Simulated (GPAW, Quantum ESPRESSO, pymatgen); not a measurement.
# WSe2: a ladder of relaxations against experiment, part 2 of 2

The experiment: a structure determination of WSe2 (doi:10.1016/0022-4596(87)90057-0, 1987; from the Crystallography Open Database) gives coordinates of symmetry P6_3/mmc and, in the standard setting, a = 3.2820 Å, c = 12.9600 Å; the temperature isn't stated. Of 1 other database entry left by a screen for date, conditions and known doubts (one for each paper, copies merged, outliers from papers on other subjects dropped), 1 agrees within 0.3 % on the edges; its volume differs by +0.6 %. The calculations give a static lattice, without the thermal and zero-point expansion that the measured cell holds, so a cell somewhat smaller than measured can be the better one. The base settings aren't converged: a higher cutoff moves the PBE volume by +5.5 %. How near does each level of theory come, and at what cost?

Plane-wave DFT relaxations.

So far, conv a (Å): step 2 (PBE, the base run (Quantum ESPRESSO, GBRV 1.5 ultrasoft)) 3.31; step 3 (PBEsol) 3.26; step 4 (LDA) 3.24.

### Step 5. vdW-DF-cx

Level of this step: DFT, vdW-DF-cx, plane waves, GBRV 1.5 ultrasoft potentials, scalar-relativistic, no spin, cell and ions relaxed at zero pressure, no thermal or zero-point expansion (Quantum ESPRESSO).

vdW-DF-cx is a nonlocal functional that holds dispersion in the density itself; it runs on the PBE potentials.

pw.in reads:

```
&control
  calculation = 'vc-relax'
  pseudo_dir = './'
  outdir = './tmp'
  disk_io = 'none'
  tstress = .true.
  tprnfor = .true.
  forc_conv_thr = 3.89e-04
  etot_conv_thr = 1.0e-4
  nstep = 60
/
&system
  ibrav = 0
  nat = 6
  ntyp = 2
  ecutwfc = 40
  ecutrho = 240
  occupations = 'smearing'
  smearing = 'fd'
  degauss = 0.00367
  input_dft = 'vdw-df-cx'
/
&electrons
  conv_thr = 3.0e-08
  mixing_beta = 0.4
  electron_maxstep = 120
/
&ions
/
&cell
  press_conv_thr = 0.15
/
ATOMIC_SPECIES
  W 183.840 w_pbe_v1.2.uspp.F.UPF
  Se 78.971 se_pbe_v1.uspp.F.UPF
CELL_PARAMETERS angstrom
  3.28200000 0.00000000 0.00000000
  -1.64100000 2.84229538 0.00000000
  0.00000000 0.00000000 12.96000000
ATOMIC_POSITIONS crystal
  W 0.33333333 0.66666667 0.25000000
  W 0.66666667 0.33333333 0.75000000
  Se 0.33333333 0.66666667 0.62110000
  Se 0.66666667 0.33333333 0.12110000
  Se 0.33333333 0.66666667 0.87890000
  Se 0.66666667 0.33333333 0.37890000
K_POINTS automatic
  9 9 2 0 0 0
```

On the command line:

```console
OMP_NUM_THREADS=1 mpirun -n 4 pw.x -nk 4 -in pw.in > pw.x.log
```

Output:

```text
[banner, memory and clock lines left out]
Program PWSCF v.7.5 starts

          URL

     IMPORTANT: XC functional enforced from input :
     Exchange-correlation= VDW-DF-CX
                           (   1   4  27   0   1   0   0)
     Any further DFT definition will be discarded
     Please, verify this is what you really want

     Message from routine setup:
     using ibrav=0 with symmetry is DISCOURAGED, use correct ibrav instead

[...]
0.00000000   0.00000000  -0.00000312            0.00        0.00       -0.46

     Message from routine punch:
     Nothing written, as per user request (disk_io='none')

     [... timings left out ...]
Note: The following floating-point exceptions are signalling: IEEE_UNDERFLOW_FLAG
Note: The following floating-point exceptions are signalling: IEEE_UNDERFLOW_FLAG
Note: The following floating-point exceptions are signalling: IEEE_UNDERFLOW_FLAG
Note: The following floating-point exceptions are signalling: IEEE_UNDERFLOW_FLAG
[key lines of the parts left out:]
!    total energy              =    -491.75360353 Ry
the Fermi energy is    11.7692 ev
convergence has been achieved in  13 iterations
```

Run time: 2.9 min. Hardware: 4 MPI ranks of Arm Neoverse V2, shared host; peak memory 0.81 GiB.

Conventional cell: a = 3.2694 Å (-0.38 %), c = 12.8242 Å (-1.05 %); volume 19.786 Å³ an atom.

vdW-DF-cx: volume error -1.8 %, against +6.4 % for PBE; the edges move by 5.42 % at most.

### Step 6. PBE, fixed cell

Holding the measured cell shows how hard the functional pushes on it, and relaxing the atoms shows whether the given positions are at rest.

pw.in: that of step 5 with these lines changed.

```diff
@@ -1,3 +1,3 @@
 &control
-  calculation = 'vc-relax'
+  calculation = 'relax'
   pseudo_dir = './'
@@ -20,3 +20,2 @@
   degauss = 0.00367
-  input_dft = 'vdw-df-cx'
 /
@@ -28,5 +27,2 @@
 &ions
-/
-&cell
-  press_conv_thr = 0.15
 /
```

Output:

```text
[banner, memory and clock lines left out]
Program PWSCF v.7.5 starts

          URL

     Message from routine setup:
     using ibrav=0 with symmetry is DISCOURAGED, use correct ibrav instead

     G-vector sticks info

     bravais-lattice index     =            0
     lattice parameter (alat)  =       6.2021  a.u.
     unit-cell volume          =     815.8483 (a.u.)^3
     number of atoms/cell      =            6
[...]
End of BFGS Geometry Optimization

     Final energy             =    -492.9202971051 Ry

     File ./tmp/pwscf.bfgs deleted, as requested
Begin final coordinates

ATOMIC_POSITIONS (crystal)
[...]
Se               0.3333333300        0.6666666700        0.8801614152
Se               0.6666666700        0.3333333300        0.3801614152
End final coordinates

     Message from routine punch:
     Nothing written, as per user request (disk_io='none')

     [... timings left out ...]
[key lines of the parts left out:]
!    total energy              =    -492.92029711 Ry
the Fermi energy is    11.6182 ev
convergence has been achieved in   7 iterations
```

Run time: 47 s. Hardware: 4 MPI ranks; peak memory 0.7 GiB; 3.1 min of CPU time.

Fixed cell: the pressure is +2.4 GPa, so this level wants a larger cell; atoms move by 0.016 Å at most.

### Step 7. rev-vdW-DF2

rev-vdW-DF2 pairs the second vdW-DF kernel with a softer exchange; it runs on the PBE potentials.

pw.in: that of step 6 with these lines changed.

```diff
@@ -1,3 +1,3 @@
 &control
-  calculation = 'relax'
+  calculation = 'vc-relax'
   pseudo_dir = './'
@@ -20,2 +20,3 @@
   degauss = 0.00367
+  input_dft = 'vdw-df2-b86r'
 /
@@ -27,2 +28,5 @@
 &ions
+/
+&cell
+  press_conv_thr = 0.15
 /
```

Output:

```text
[banner, memory and clock lines left out]
Program PWSCF v.7.5 starts

          URL

     IMPORTANT: XC functional enforced from input :
     Exchange-correlation= VDW-DF2-B86R
                           (   1   4  26   0   2   0   0)
     Any further DFT definition will be discarded
     Please, verify this is what you really want

     Message from routine setup:
     using ibrav=0 with symmetry is DISCOURAGED, use correct ibrav instead

[...]
0.00000000   0.00000000   0.00000059            0.00        0.00        0.09

     Message from routine punch:
     Nothing written, as per user request (disk_io='none')

     [... timings left out ...]
Note: The following floating-point exceptions are signalling: IEEE_UNDERFLOW_FLAG
Note: The following floating-point exceptions are signalling: IEEE_UNDERFLOW_FLAG
Note: The following floating-point exceptions are signalling: IEEE_UNDERFLOW_FLAG
Note: The following floating-point exceptions are signalling: IEEE_UNDERFLOW_FLAG
[key lines of the parts left out:]
!    total energy              =    -492.68936200 Ry
the Fermi energy is    11.4094 ev
convergence has been achieved in  13 iterations
```

Wall time 2.5 min (4 MPI ranks); peak memory 0.82 GiB.

Conventional cell: a = 3.2929 Å (+0.33 %), c = 12.9434 Å (-0.13 %); volume 20.257 Å³ an atom.

rev-vdW-DF2: volume error +0.5 %, against +6.4 % for PBE; the edges move by 4.54 % at most.

### Step 8. PBE (GPAW)

PBE is run once more in GPAW, as an independent check.

An ASE script drives it: GPAW 26.7.0, plane waves to 700 eV, k-mesh 9×9×2, Fermi–Dirac 0.05 eV, symmetry fixed, BFGS on atoms and cell to 0.01 eV/Å.

On the command line:

```console
OMP_NUM_THREADS=1 mpirun -n 4 gpaw python run.py > run.log
```

Output:

```text
Step     Time          Energy          fmax
BFGS:    0 --:--:--      -40.365025        0.674528
BFGS:    1 --:--:--      -40.381508        0.509466
BFGS:    2 --:--:--      -40.403467        0.213970
[...]
BFGS:   14 --:--:--      -40.502798        0.011264
BFGS:   15 --:--:--      -40.503281        0.008619
converged: True
cell: [  3.32081   3.32081  15.08597  90.       90.      120.     ]
pressure (GPa): -0.043
```

Conventional cell: a = 3.3208 Å (+1.18 %), c = 15.0860 Å (+16.40 %); volume 24.013 Å³ an atom.

PBE (GPAW): volume error +19.2 %, against +6.4 % for PBE; the edges move by 11.26 % at most; the base run's own cutoff isn't converged, which accounts for part at most of it.

### Step 9. PBE-D3(BJ)

Semilocal functionals miss long-range dispersion, so an attractive term is added, which should shrink the cell.

pw.in: that of step 7 with these lines changed.

```diff
@@ -20,3 +20,5 @@
   degauss = 0.00367
-  input_dft = 'vdw-df2-b86r'
+  vdw_corr = 'dft-d3'
+  dftd3_version = 4
+  dftd3_threebody = .false.
 /
```

On the command line:

```console
OMP_NUM_THREADS=1 mpirun -n 4 pw.x -nk 4 -in pw.in > pw.x.log
```

Output:

```text
[banner, memory and clock lines left out]
Program PWSCF v.7.5 starts

          URL

     Message from routine setup:
     using ibrav=0 with symmetry is DISCOURAGED, use correct ibrav instead

     G-vector sticks info

     bravais-lattice index     =            0
     lattice parameter (alat)  =       6.2021  a.u.
     unit-cell volume          =     815.8483 (a.u.)^3
     number of atoms/cell      =            6
[...]
Computing stress (Cartesian axis) and pressure

     negative rho (up, down):  1.362E-01 0.000E+00
          total   stress  (Ry/bohr**3)                   (kbar)     P=       -0.60
[...]
0.00000000  -0.00000249  -0.00000000            0.00       -0.37       -0.00
  -0.00000000  -0.00000000  -0.00000730           -0.00       -0.00       -1.07

     Message from routine punch:
     Nothing written, as per user request (disk_io='none')

     [... timings left out ...]
[key lines of the parts left out:]
!    total energy              =    -493.12657382 Ry
the Fermi energy is    12.1649 ev
convergence has been achieved in  12 iterations
```

The job ended after 2.2 min (4 MPI ranks; peak memory 0.73 GiB; 8.7 min of CPU time).

Conventional cell: a = 3.2685 Å (-0.41 %), c = 12.6517 Å (-2.38 %); volume 19.509 Å³ an atom.

PBE-D3(BJ): volume error -3.2 %, against +6.4 % for PBE; the edges move by 6.69 % at most.

### Step 10. Side by side

| run | Δa (%) | Δc (%) | c/a | ΔV (%) | largest atom shift from the start (Å) | wall time |
| --- | --- | --- | --- | --- | --- | --- |
| PBE | +0.86 | +4.63 | 4.0961 | +6.4 | 0.066 | 2.9 min |
| PBEsol | -0.63 | -0.51 | 3.9535 | -1.8 | 0.016 | 2.4 min |
| LDA | -1.24 | -2.47 | 3.8993 | -4.9 | 0.042 | 2.4 min |
| vdW-DF-cx | -0.38 | -1.05 | 3.9225 | -1.8 | 0.031 | 2.9 min |
| rev-vdW-DF2 | +0.33 | -0.13 | 3.9307 | +0.5 | 0.017 | 2.5 min |
| PBE (GPAW) | +1.18 | +16.40 | 4.5429 | +19.2 | 0.266 | – |
| PBE-D3(BJ) | -0.41 | -2.38 | 3.8708 | -3.2 | 0.057 | 2.2 min |

The measured c/a is 3.9488. Shifts are changes of fractional coordinates times the final cell. Quantum ESPRESSO times are on 4 MPI ranks of Arm Neoverse V2, shared host.

### Step 11. Outcome

```
measured volume                            : 20.149 Å³ an atom
range over the levels shown, base settings : -4.9 to +6.4 %
a, rev-vdW-DF2                             : 3.2929 Å (measured 3.2820 Å)
c, rev-vdW-DF2                             : 12.9434 Å (measured 12.9600 Å)
```

**Reading.** Among the levels shown here at base settings, second runs of a level in another program or with other potentials apart, nearest the measured volume is rev-vdW-DF2 (+0.5 %) and furthest PBE (+6.4 %). Thermal and zero-point motion add to the measured volume, from a few tenths of a percent in stiff or open networks to a few percent in soft salts, soft metals and crystals of the lightest elements, and a static lattice lacks it, so the fair target lies somewhat below the measured value, by an amount that wasn't calculated. The other entries differ from the reference by up to 0.6 % in volume. The order among levels that lie close together is therefore not settled, and convergence was looked at for the base level at most. LDA and PBE bracket the measured volume, as they mostly do. Dispersion changes the volume by -9.6 points in PBE-D3(BJ). PBE (GPAW) lands +12.7 points from the PBE run in Quantum ESPRESSO (single edges by up to 11.8 %); the base run's own cutoff isn't converged, which accounts for part at most of it. The levels differ most on c (a spread of 7.1 points, against 2.1 on a), the soft direction of this structure. A further PBE run with a higher cutoff moved an edge by 4.82 % and the volume by +5.5 %, so the base settings aren't converged to better than that, and agreement or rank within it isn't safe. The structure is made of layers or chains that weak forces hold together. Along that direction a level without dispersion stops on a nearly flat energy surface, so its cell there is poorly defined and sensitive to settings. No run shown here has spin-orbit coupling, which can matter for elements this heavy. Among the Quantum ESPRESSO levels shown, wall times run from 2.2 min (PBE-D3(BJ)) to 2.9 min (PBE); they depend on the number of relaxation steps and on a shared host as well as on the functional. The series held 11 more runs that this account leaves out, of which 2 used unsound settings on purpose. Further levels at base settings are among them, so «nearest», «furthest» and the ranges hold for the levels shown alone.

[Logs are printed without paths, hosts, clocks, repeated set-up lines and the standing remarks that a program may print on its own settings, such as how far it seeks lower states.]

[Hosts, paths, dates, database ids (printed as entryN), source tags and the programs' standing remarks are cut or masked in the printed files.]

[Quantum ESPRESSO's closing line is left out.]
